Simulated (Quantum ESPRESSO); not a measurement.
## VS2 with spin–orbit coupling along several axes

Aim: the energy of VS2 with its moments along several crystal axes.

Calculated with Quantum ESPRESSO 7.5; PBE; plane waves with PseudoDojo 0.4.1 SR PBE standard potentials, then spin–orbit coupling on the fully relativistic files of the same set.

### 1. The starting structure

Symmetry: P-3m1, No. 164, trigonal system. The conventional cell has a = 3.270 Å, b = 3.270 Å, c = 5.933 Å, α = 90.00°, β = 90.00°, γ = 120.00°. Nearest to V lie 6 S at 2.36 Å. S has 3 V at 2.36 Å nearest. Farther neighbours and most contacts between anions are not listed.

The cell comes from Materials Project 2023-11-01, a database of computed structures, and need not be the stable phase.

### 2. Collinear run on scalar-relativistic files

Input file pw.in:

```
&CONTROL
  calculation = 'scf'
  prefix = 'pwscf'
  outdir = './tmp'
  pseudo_dir = './pseudo'
  disk_io = 'low'
/
&SYSTEM
  ibrav = 0
  celldm(1) = 8
  nat = 3
  ntyp = 2
  ecutwfc = 71
  nbnd = 21
  occupations = 'smearing'
  smearing = 'fd'
  degauss = 0.00367493
  nspin = 2
  starting_magnetization(1) = 0.1538
  starting_magnetization(2) = 0
/
&ELECTRONS
  conv_thr = 6d-11
  electron_maxstep = 150
  mixing_beta = 0.3
/
ATOMIC_SPECIES
V      50.9415 V.upf
S      32.0600 S.upf
CELL_PARAMETERS alat
   0.7723464748984    0.0000000000000    0.0000000000000
  -0.3861732374610    0.6688716677888    0.0000000000000
   0.0000000000000    0.0000000000000    1.4014850903811
ATOMIC_POSITIONS crystal
V       0.0000000000    0.0000000000    0.0000000000
S       0.6666666700    0.3333333300    0.7606233300
S       0.3333333300    0.6666666700    0.2393766700
K_POINTS automatic
8 8 4 0 0 0
```

Started as:

```sh
$ OMP_NUM_THREADS=1 mpirun -n 4 pw.x -nk 4 -in pw.in > pw.out
```

Numbers of over 12 decimals in the logs are rounded to 6 here.

Log:

```text
Program PWSCF v.7.5 starts

     Message from routine setup:
     using ibrav=0 with symmetry is DISCOURAGED, use correct ibrav instead

     K-points division:     npool     =       4
     Subspace diagonalization in iterative solution of the eigenvalue problem:

     G-vector sticks info
     --------------------
     sticks:   dense  smooth     PW     G-vecs:    dense   smooth      PW
     Sum         745     745    211                29977    29977    4755

     Using Slab Decomposition

     bravais-lattice index     =            0
     lattice parameter (alat)  =       8.0000  a.u.
     unit-cell volume          =     370.6922 (a.u.)^3
     number of atoms/cell      =            3
     number of atomic types    =            2
     number of electrons       =        25.00
     number of Kohn-Sham states=           21
     kinetic-energy cutoff     =      71.0000  Ry
     charge density cutoff     =     284.0000  Ry
     scf convergence threshold =      6.0E-11
     mixing beta               =       0.3000
     number of iterations used =            8  plain     mixing
     Exchange-correlation= PBE
                           (   1   4   3   4   0   0   0)

     celldm(1)=   8.000000  celldm(2)=   0.000000  celldm(3)=   0.000000
     celldm(4)=   0.000000  celldm(5)=   0.000000  celldm(6)=   0.000000

     crystal axes: (cart. coord. in units of alat)
               a(1) = (   0.772346   0.000000   0.000000 )
               a(2) = (  -0.386173   0.668872   0.000000 )
               a(3) = (   0.000000   0.000000   1.401485 )

     reciprocal axes: (cart. coord. in units 2 pi/alat)
               b(1) = (  1.294756  0.747528 -0.000000 )
               b(2) = (  0.000000  1.495055  0.000000 )
               b(3) = (  0.000000 -0.000000  0.713529 )

     PseudoPot. # 1 for V  read from file:
     V.upf
     Pseudo is Norm-conserving + core correction, Zval = 13.0
     Generated using ONCVPSP code by D. R. Hamann
     Using radial grid of 1536 points,  6 beta functions with:
                l(1) =   0
                l(2) =   0
                l(3) =   1
                l(4) =   1
                l(5) =   2
                l(6) =   2

     PseudoPot. # 2 for S  read from file:
     S.upf
     Pseudo is Norm-conserving + core correction, Zval =  6.0
     Generated using ONCVPSP code by D. R. Hamann
     Using radial grid of 1146 points,  6 beta functions with:
                l(1) =   0
                l(2) =   0
                l(3) =   1
                l(4) =   1
                l(5) =   2
                l(6) =   2

     atomic species   valence    mass     pseudopotential
     V                13.00    50.94150     V ( 1.00)
     S                 6.00    32.06000     S ( 1.00)

     Starting magnetic structure
     atomic species   magnetization
     V               0.154
     S               0.000

     12 Sym. Ops., with inversion, found

   Cartesian axes

     site n.     atom                  positions (alat units)
         1        V      tau(   1) = (   0.0000000   0.0000000   0.0000000  )
         2        S      tau(   2) = (   0.3861732   0.2229572   1.0660023  )
         3        S      tau(   3) = (  -0.0000000   0.4459144   0.3354828  )

     number of k points=    35  Fermi-Dirac smearing, width (Ry)=  0.0037
                       cart. coord. in units 2pi/alat
        k(    1) = (   0.0000000   0.0000000   0.0000000), wk =   0.0039062
        k(    2) = (   0.0000000   0.0000000   0.1783822), wk =   0.0078125
        k(    3) = (   0.0000000   0.0000000  -0.3567644), wk =   0.0039062
        k(    4) = (   0.0000000   0.1868819   0.0000000), wk =   0.0234375
        k(    5) = (   0.0000000   0.1868819   0.1783822), wk =   0.0234375
        [... 30 further k-points ...]

     Dense  grid:    29977 G-vectors     FFT dimensions: (  36,  36,  64)

     Generating pointlists ...
     new r_m :   0.2302 (alat units)  1.8415 (a.u.) for type    1
     new r_m :   0.2302 (alat units)  1.8415 (a.u.) for type    2

     Initial potential from superposition of free atoms

     starting charge      24.9989, renormalised to      25.0000
     Starting wfcs are   18 randomized atomic wfcs +    3 random wfcs

     Self-consistent Calculation

     iteration #  1     ecut=    71.00 Ry     beta= 0.30
     Davidson diagonalization with overlap
     ethr =  1.00E-02,  avg # of iterations =  5.4

     Threshold (ethr) on eigenvalues was too large:
     Diagonalizing with lowered threshold

     Davidson diagonalization with overlap
     ethr =  6.06E-04,  avg # of iterations =  2.7

     total energy              =    -191.92507551 Ry
     estimated scf accuracy    <       0.16146435 Ry

     total magnetization       =     0.98 Bohr mag/cell
     absolute magnetization    =     1.37 Bohr mag/cell

     iteration #  2     ecut=    71.00 Ry     beta= 0.30
     Davidson diagonalization with overlap
     ethr =  6.46E-04,  avg # of iterations =  1.9

     total energy              =    -191.92698248 Ry
     estimated scf accuracy    <       0.11493149 Ry

     total magnetization       =     1.04 Bohr mag/cell
     absolute magnetization    =     1.56 Bohr mag/cell

     iteration #  3     ecut=    71.00 Ry     beta= 0.30
     Davidson diagonalization with overlap
     ethr =  4.60E-04,  avg # of iterations =  1.8

     total energy              =    -191.94560898 Ry
     estimated scf accuracy    <       0.05924296 Ry

     total magnetization       =     0.93 Bohr mag/cell
     absolute magnetization    =     1.34 Bohr mag/cell

     [... further iterations left out ...]

     iteration # 13     ecut=    71.00 Ry     beta= 0.30
     Davidson diagonalization with overlap
     ethr =  1.27E-10,  avg # of iterations =  2.3

     total energy              =    -191.95360935 Ry
     estimated scf accuracy    <          6.9E-09 Ry

     total magnetization       =     0.77 Bohr mag/cell
     absolute magnetization    =     1.05 Bohr mag/cell

     iteration # 14     ecut=    71.00 Ry     beta= 0.30
     Davidson diagonalization with overlap
     ethr =  2.78E-11,  avg # of iterations =  2.6

     total energy              =    -191.95360935 Ry
     estimated scf accuracy    <          7.4E-10 Ry

     total magnetization       =     0.77 Bohr mag/cell
     absolute magnetization    =     1.05 Bohr mag/cell

     iteration # 15     ecut=    71.00 Ry     beta= 0.30
     Davidson diagonalization with overlap
     ethr =  2.98E-12,  avg # of iterations =  2.8

     total energy              =    -191.95360936 Ry
     estimated scf accuracy    <          5.5E-10 Ry

     total magnetization       =     0.77 Bohr mag/cell
     absolute magnetization    =     1.05 Bohr mag/cell

     iteration # 16     ecut=    71.00 Ry     beta= 0.30
     Davidson diagonalization with overlap
     ethr =  2.21E-12,  avg # of iterations =  2.0

     Magnetic moment per site  (integrated on atomic sphere of radius R)
     atom   1 (R=0.230)  charge= 10.6719  magn=  0.7363
     atom   2 (R=0.230)  charge=  3.9844  magn= -0.0493
     atom   3 (R=0.230)  charge=  3.9844  magn= -0.0493

     End of self-consistent calculation

     [... lines left out ...]
     the Fermi energy is     8.3558 ev

!    total energy              =    -191.95360936 Ry
     estimated scf accuracy    <          2.7E-11 Ry
     smearing contrib. (-TS)   =      -0.00082163 Ry
     internal energy E=F+TS    =    -191.95278773 Ry

     The total energy is F=E-TS. E is the sum of the following terms:
     one-electron contribution =    -114.58565177 Ry
     hartree contribution      =      65.89277668 Ry
     xc contribution           =     -35.54197438 Ry
     ewald contribution        =    -107.71793826 Ry

     total magnetization       =     0.77 Bohr mag/cell
     absolute magnetization    =     1.05 Bohr mag/cell

     convergence has been achieved in  16 iterations

=------------------------------------------------------------------------------=
   JOB DONE.
=------------------------------------------------------------------------------=
```

Run time: 32 s. Hardware: 4 MPI ranks of Arm Neoverse V2, shared host; peak memory 0.38 GiB.

Spin moment in the atom's sphere by atom:

| atom | spin moment in the atom's sphere (μB) |
| --- | --- |
| V1 | 0.736 |
| S2 | -0.049 |
| S3 | -0.049 |

This step gave:

* smearing term TS: 0.01118 eV
* magnetization: 0.768 μB
* absolute magnetization: 1.053 μB
* final state: ferromagnetic

### 3. One pass along [001] on 5×5×2

Each pass runs in a folder of its own that holds a copy of a collinear save from that input. The collinear spin density is turned to the axis, and its potential is diagonalised once with spin–orbit coupling on fully relativistic PseudoDojo files; the sums over occupied states, with the smearing term, are then compared.

Input file pass.in:

```
&CONTROL
  calculation = 'nscf'
  prefix = 'pwscf'
  outdir = './tmp'
  pseudo_dir = './pseudo_fr'
  disk_io = 'nowf'
/
&SYSTEM
  ibrav = 0
  celldm(1) = 8
  nat = 3
  ntyp = 2
  ecutwfc = 71
  nbnd = 40
  occupations = 'smearing'
  smearing = 'fd'
  degauss = 0.00367493
  noncolin = .true.
  lspinorb = .true.
  lforcet = .true.
  starting_magnetization(1) = 0.1538
  angle1(1) = 0
  angle2(1) = 0
  starting_magnetization(2) = 0
  angle1(2) = 0
  angle2(2) = 0
/
&ELECTRONS
  conv_thr = 6d-11
  electron_maxstep = 150
  mixing_beta = 0.3
  startingpot = 'file'
  startingwfc = 'random'
  diago_thr_init = 1d-09
  diago_full_acc = .true.
/
ATOMIC_SPECIES
V      50.9415 V.upf
S      32.0600 S.upf
CELL_PARAMETERS alat
   0.7723464748984    0.0000000000000    0.0000000000000
  -0.3861732374610    0.6688716677888    0.0000000000000
   0.0000000000000    0.0000000000000    1.4014850903811
ATOMIC_POSITIONS crystal
V       0.0000000000    0.0000000000    0.0000000000
S       0.6666666700    0.3333333300    0.7606233300
S       0.3333333300    0.6666666700    0.2393766700
K_POINTS automatic
5 5 2 0 0 0
```

Started as:

```sh
$ OMP_NUM_THREADS=1 mpirun -n 4 pw.x -nk 4 -in pass.in > pass.out
```

Log:

```text
[banner, memory and clock lines left out]
Program PWSCF v.7.5 starts

     Fixed quantization axis for GGA:     0.000000    0.000000    1.000000
     Message from routine setup:
     using ibrav=0 with symmetry is DISCOURAGED, use correct ibrav instead

     bravais-lattice index     =            0
     lattice parameter (alat)  =       8.0000  a.u.
     unit-cell volume          =     370.6922 (a.u.)^3
     number of atoms/cell      =            3
     number of atomic types    =            2
     number of electrons       =        25.00
     number of Kohn-Sham states=           40
     kinetic-energy cutoff     =      71.0000  Ry
     charge density cutoff     =     284.0000  Ry
     Exchange-correlation= PBE
                           (   1   4   3   4   0   0   0)
     Noncollinear calculation with spin-orbit

     [... lines left out ...]
     PseudoPot. # 1 for V  read from file:
     V.upf
     Pseudo is Norm-conserving + core correction, Zval = 13.0

     PseudoPot. # 2 for S  read from file:
     S.upf
     Pseudo is Norm-conserving + core correction, Zval =  6.0

     atomic species   valence    mass     pseudopotential
     V                13.00    50.94150     V ( 1.00)
     S                 6.00    32.06000     S ( 1.00)

     12 Sym. Ops., with inversion, found

   Cartesian axes

     site n.     atom                  positions (alat units)
         1        V      tau(   1) = (   0.0000000   0.0000000   0.0000000  )
         2        S      tau(   2) = (   0.3861732   0.2229572   1.0660023  )
         3        S      tau(   3) = (  -0.0000000   0.4459144   0.3354828  )

     number of k points=    10  Fermi-Dirac smearing, width (Ry)=  0.0037

     Dense  grid:    29977 G-vectors     FFT dimensions: (  36,  36,  64)

     Generating pointlists ...
     new r_m :   0.2302 (alat units)  1.8415 (a.u.) for type    1
     new r_m :   0.2302 (alat units)  1.8415 (a.u.) for type    2
     Message from routine read_rhog:
     some spin components not found

 -----------
Spin angles Theta, Phi (degree) =   0.0000  0.0000
 -----------

     The potential is recalculated from file :
     [... lines left out ...]
     Starting wfcs are random

     Band Structure Calculation
     Davidson diagonalization with overlap

     ethr =  1.00E-09,  avg # of iterations = 69.2

     End of band structure calculation

------
 eband, Ef (eV) =   -244.374109        8.319428
------
     [... lines left out ...]
     the Fermi energy is     8.3194 ev
     (compare with:     8.3558 eV, computed in scf)
```

The job ended after 20 s (4 MPI ranks; peak memory 0.36 GiB).

### 4. One pass along [100] on 5×5×2

pass.in, as its differences from that of step 3:

```diff
@@ -21,6 +21,6 @@
   starting_magnetization(1) = 0.1538
-  angle1(1) = 0
+  angle1(1) = 90
   angle2(1) = 0
   starting_magnetization(2) = 0
-  angle1(2) = 0
+  angle1(2) = 90
   angle2(2) = 0
```

Log:

```text
     [... lines left out ...]
Program PWSCF v.7.5 starts
     [... lines left out ...]
     number of atoms/cell      =            3
     [... lines left out ...]
     number of electrons       =        25.00
     number of Kohn-Sham states=           40
     kinetic-energy cutoff     =      71.0000  Ry
     charge density cutoff     =     284.0000  Ry
     [... lines left out ...]
     Noncollinear calculation with spin-orbit
     [... lines left out ...]
      4 Sym. Ops., with inversion, found
     [... lines left out ...]
     number of k points=    18  Fermi-Dirac smearing, width (Ry)=  0.0037
     [... lines left out ...]
Spin angles Theta, Phi (degree) =  90.0000  0.0000
     [... lines left out ...]
 eband, Ef (eV) =   -244.374047        8.319218
     [... lines left out ...]
     the Fermi energy is     8.3192 ev
     (compare with:     8.3558 eV, computed in scf)
```

Run time: 33 s. Hardware: 4 MPI ranks; peak memory 0.36 GiB.

### 5. One pass along [001] on 8×8×4

pass.in, as its differences from that of step 4:

```diff
@@ -21,6 +21,6 @@
   starting_magnetization(1) = 0.1538
-  angle1(1) = 90
+  angle1(1) = 0
   angle2(1) = 0
   starting_magnetization(2) = 0
-  angle1(2) = 90
+  angle1(2) = 0
   angle2(2) = 0
@@ -48,2 +48,2 @@
 K_POINTS automatic
-5 5 2 0 0 0
+8 8 4 0 0 0
```

Log:

```text
     [... lines left out ...]
Program PWSCF v.7.5 starts
     [... lines left out ...]
     number of atoms/cell      =            3
     [... lines left out ...]
     number of electrons       =        25.00
     number of Kohn-Sham states=           40
     kinetic-energy cutoff     =      71.0000  Ry
     charge density cutoff     =     284.0000  Ry
     [... lines left out ...]
     Noncollinear calculation with spin-orbit
     [... lines left out ...]
     12 Sym. Ops., with inversion, found
     [... lines left out ...]
     number of k points=    35  Fermi-Dirac smearing, width (Ry)=  0.0037
     [... lines left out ...]
Spin angles Theta, Phi (degree) =   0.0000  0.0000
     [... lines left out ...]
 eband, Ef (eV) =   -244.407310        8.362824
     [... lines left out ...]
     the Fermi energy is     8.3628 ev
     (compare with:     8.3558 eV, computed in scf)
```

Wall time 52 s (4 MPI ranks); peak memory 0.36 GiB; 3.4 min of CPU time.

### 6. One pass along [100] on 8×8×4

pass.in, as its differences from that of step 5:

```diff
@@ -21,6 +21,6 @@
   starting_magnetization(1) = 0.1538
-  angle1(1) = 0
+  angle1(1) = 90
   angle2(1) = 0
   starting_magnetization(2) = 0
-  angle1(2) = 0
+  angle1(2) = 90
   angle2(2) = 0
```

Log:

```text
     [... lines left out ...]
Program PWSCF v.7.5 starts
     [... lines left out ...]
     number of atoms/cell      =            3
     [... lines left out ...]
     number of electrons       =        25.00
     number of Kohn-Sham states=           40
     kinetic-energy cutoff     =      71.0000  Ry
     charge density cutoff     =     284.0000  Ry
     [... lines left out ...]
     Noncollinear calculation with spin-orbit
     [... lines left out ...]
      4 Sym. Ops., with inversion, found
     [... lines left out ...]
     number of k points=    78  Fermi-Dirac smearing, width (Ry)=  0.0037
     [... lines left out ...]
Spin angles Theta, Phi (degree) =  90.0000  0.0000
     [... lines left out ...]
 eband, Ef (eV) =   -244.407314        8.362634
     [... lines left out ...]
     the Fermi energy is     8.3626 ev
     (compare with:     8.3558 eV, computed in scf)
```

The job ended after 1.9 min (4 MPI ranks; peak memory 0.36 GiB).

### 7. One pass along [001] on 12×12×6

pass.in, as its differences from that of step 6:

```diff
@@ -21,6 +21,6 @@
   starting_magnetization(1) = 0.1538
-  angle1(1) = 90
+  angle1(1) = 0
   angle2(1) = 0
   starting_magnetization(2) = 0
-  angle1(2) = 90
+  angle1(2) = 0
   angle2(2) = 0
@@ -48,2 +48,2 @@
 K_POINTS automatic
-8 8 4 0 0 0
+12 12 6 0 0 0
```

Log:

```text
     [... lines left out ...]
Program PWSCF v.7.5 starts
     [... lines left out ...]
     number of atoms/cell      =            3
     [... lines left out ...]
     number of electrons       =        25.00
     number of Kohn-Sham states=           40
     kinetic-energy cutoff     =      71.0000  Ry
     charge density cutoff     =     284.0000  Ry
     [... lines left out ...]
     Noncollinear calculation with spin-orbit
     [... lines left out ...]
     12 Sym. Ops., with inversion, found
     [... lines left out ...]
     number of k points=   100  Fermi-Dirac smearing, width (Ry)=  0.0037
     [... lines left out ...]
Spin angles Theta, Phi (degree) =   0.0000  0.0000
     [... lines left out ...]
     the Fermi energy is     8.3557 ev
     (compare with:     8.3558 eV, computed in scf)
```

Run time: 2.3 min. Hardware: 4 MPI ranks; peak memory 0.36 GiB; 9.2 min of CPU time.

### 8. One pass along [100] on 12×12×6

pass.in, as its differences from that of step 7:

```diff
@@ -21,6 +21,6 @@
   starting_magnetization(1) = 0.1538
-  angle1(1) = 0
+  angle1(1) = 90
   angle2(1) = 0
   starting_magnetization(2) = 0
-  angle1(2) = 0
+  angle1(2) = 90
   angle2(2) = 0
```

Log:

```text
     [... lines left out ...]
Program PWSCF v.7.5 starts
     [... lines left out ...]
     number of atoms/cell      =            3
     [... lines left out ...]
     number of electrons       =        25.00
     number of Kohn-Sham states=           40
     kinetic-energy cutoff     =      71.0000  Ry
     charge density cutoff     =     284.0000  Ry
     [... lines left out ...]
     Noncollinear calculation with spin-orbit
     [... lines left out ...]
      4 Sym. Ops., with inversion, found
     [... lines left out ...]
     number of k points=   242  Fermi-Dirac smearing, width (Ry)=  0.0037
     [... lines left out ...]
Spin angles Theta, Phi (degree) =  90.0000  0.0000
     [... lines left out ...]
     the Fermi energy is     8.3556 ev
     (compare with:     8.3558 eV, computed in scf)
```

Wall time 5.5 min (4 MPI ranks); peak memory 0.36 GiB; 22 min of CPU time.

### 9. The smearing term

The sum of energies times occupations is what pw.x prints as eband (for fewer than 100 k points). With Fermi–Dirac smearing the quantity to compare holds −TS as well, computed here from the energies and weights in the run's XML file (meV a cell, from the first axis, mesh 12×12×6):

| axis | plain sum | −TS | free energy |
| --- | --- | --- | --- |
| [001] | 0.0000 | 0.0000 | 0.0000 |
| [100] | -0.0103 | -0.0097 | -0.0200 |

[end of part 1 of 2]

[Logs and program files are shortened in this print: banners, set-up blocks, solver, clock and traceback lines can be left out without a mark of their own.]

[Logs are printed without paths, hosts, clocks, repeated set-up lines and the standing remarks that a program may print on its own settings, such as how far it seeks lower states.]

[Hosts, paths, dates, database ids (printed as entryN), source tags and the programs' standing remarks are cut or masked in the printed files.]

[Where a cell is said to come from a database of computed structures, the database is the Materials Project.]
